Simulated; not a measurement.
## GdSi2Au2: parallel and opposed starts: cost of one run

PBEsol with U = 6 eV on Gd f; plane-wave spin-polarised DFT, collinear, default PAW files, self-consistent single point. The cell holds 10 atoms.

This order needs a doubled cell of 10 atoms.

Input file input.yaml:

```yaml
crystal:
  lattice:
    - [-2.1215, 2.1215, 5.08235]
    - [2.1215, -2.1215, 5.08235]
    - [4.243, 4.243, -10.1647]
  atoms:
    - { symbol: Gd, position: [0.0, 0.0, 0.0], spin: 7.0 }
    - { symbol: Gd, position: [0.0, 0.0, 0.5], spin: -7.0 }
    - { symbol: Si, position: [0.39, 0.39, 0.0] }
    - { symbol: Si, position: [0.39, 0.39, 0.5] }
    - { symbol: Si, position: [0.61, 0.61, 0.0] }
    - { symbol: Si, position: [0.61, 0.61, 0.5] }
    - { symbol: Au, position: [0.75, 0.25, 0.25] }
    - { symbol: Au, position: [0.75, 0.25, 0.75] }
    - { symbol: Au, position: [0.25, 0.75, 0.25] }
    - { symbol: Au, position: [0.25, 0.75, 0.75] }
magnetization:
  spin_polarized: true
kpoints:
  mp_grid: { grid: [12, 12, 6] }
hamiltonian:
  xc: pbesol
  hubbard:
    sites: [{ species: Gd, l: f, u_eff: 6.0 }]
    projectors: ortho-atomic
scf:
  occupations: { method: fermi_dirac, width: 0.15 }
checkpoint:
  write: ground.run
  compress: false
  write_wavefunctions: false
  write_every: 100000
```

Started as:

```console
$ dft run input.yaml --threads 4 --pin off --max-ram 8192MiB --backend cpu --events-out ev --progress --plain --runs-dir out
```

The cutoff in use is 420 eV. For reference, a run of the same kind (5 atoms, 163 k-points, 44 bands, 1,761 plane waves and two spins; 12 SCF cycles) took 14 s and 1.4 GiB on the same hardware.

**Question.** How long does this run take on 4 threads of Intel Xeon 6975P-C (Granite Rapids), shared host, and how much memory does it need?

A cutoff of 420 eV is a sphere of radius 10.5 Å⁻¹, so a cell of 183 Å³ holds about V·G³/6π² = 3,576 plane waves. Symmetry cuts the 12×12×6 mesh from 864 to 154 points. The run has 154 k-points, 88 bands, 3,547 plane waves and two spins. Taking the work of a cycle as k-points × spins × bands × plane waves, that is 3.8 times the reference, or 52 s at the reference's 12 cycles. The run needed as many. One copy of the wavefunctions takes 1.4 GiB at 16 bytes a coefficient, against 0.38 GiB in the reference; grids, projectors and work arrays come on top. Measured: about 45 s, with a peak of 3.7 GiB. The estimate holds within 25 %.

[Logs and program files are shortened in this print: banners, set-up blocks, solver, clock and traceback lines can be left out without a mark of their own.]

[Logs are printed without paths, hosts, clocks, repeated set-up lines and the standing remarks that a program may print on its own settings, such as how far it seeks lower states.]

[Hosts, paths, dates, database ids (printed as entryN), source tags and the programs' standing remarks are cut or masked in the printed files.]

[Where a cell is said to come from a database of computed structures, the database is the Materials Project.]
